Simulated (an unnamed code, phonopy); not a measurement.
# CdS (Hawleyite): optical frequency at Gamma without the LO-TO term against V/V0, fitted and tested on a withheld row

System: CdS (Hawleyite), 1 Cd and 1 S in the cell, space group F-43m. Cell as run: a = 4.191, b = 4.191, c = 4.191 Å, angles 60.0, 60.0, 60.0°, 2 atoms. From the study “CdS (Hawleyite, F-43m): a volume series of phonon spectra”.

Method: DFT PBE, scalar-relativistic, plane waves, PAW (unnamed code). Settings shared by all rows: cutoff 420 eV. The log warns that the k-mesh is coarse for the response calculation and asks for a check on a denser one.

Computed values, one withheld:

```tsv
V/V0	optical frequency at Gamma without the LO-TO term (cm⁻¹)
0.97	228.60
0.985	222.22
1	216.02
1.015	209.98
1.03	204.09
1.05	?
```

Fit the rows given and predict the optical frequency at Gamma without the LO-TO term at V/V0 = 1.05.

**Law.** A mode with a constant Grüneisen parameter γ obeys ln ω = const − γ ln V, a straight line in u = ln(V/1.015). In symbols, ln ω = c0 + c1 u, with optical frequency at Gamma without the LO-TO term in cm⁻¹.

**Fit.** Least squares on 5 rows: the means are -0.0151138 for u and 5.37534 for ln ω; the sums about the means are Sxx = 0.00225132 and Sxy = -0.00425354. So c1 = Sxy/Sxx = -1.8894 and c0 = 5.37534 − c1 × (-0.0151138) = 5.34678.

```tsv
V/V0	u	ln ω	computed	fit	computed − fit
0.97	-0.045348	5.4320	228.60	228.711	-0.111
0.985	-0.030002	5.4037	222.22	222.175	0.045
1	-0.014889	5.3754	216.02	215.921	0.099
1.015	0	5.3470	209.98	209.931	0.049
1.03	0.01467	5.3186	204.09	204.192	-0.102
```

The slope gives γ = −c1 = 1.89: the frequency falls as the cell expands.

**Prediction.** At V/V0 = 1.05, u = 0.033902, the fit gives ln ω = 5.2827, so the law predicts 196.906 cm⁻¹. The computed value is 196.46 cm⁻¹, 0.446 below the prediction (0.2 % of it). The row lies beyond the fitted rows, so this is an extrapolation.

So the prediction fails: the law follows the fitted rows but not this one.

Wall times in the study that this comes from, which may hold more runs than are used here (unnamed code, PBE, CdS, 2 atoms, cutoff 420 eV), all on 2 threads of Arm Neoverse V2, shared host:

| run | k-mesh | q-mesh | runs | wall time |
| --- | --- | --- | --- | --- |
| SCF | 6×6×6 | – | 1 | 0.8 s |
| cell relaxation | 8×8×8 | – | 2 | 2.3 to 4.4 s each |
| DFPT phonons | 8×8×8 | 4×4×4 | 6 | 2.8 to 3 min each |
| SCF | 8×8×8 | – | 5 | 0.96 to 1 s each |

[Logs are printed without paths, hosts, clocks, repeated set-up lines and the standing remarks that a program may print on its own settings, such as how far it seeks lower states.]

[Hosts, paths, dates, database ids (printed as entryN), source tags and the programs' standing remarks are cut or masked in the printed files.]

[A step with changed settings may run another functional than the one named; its input shows which.]
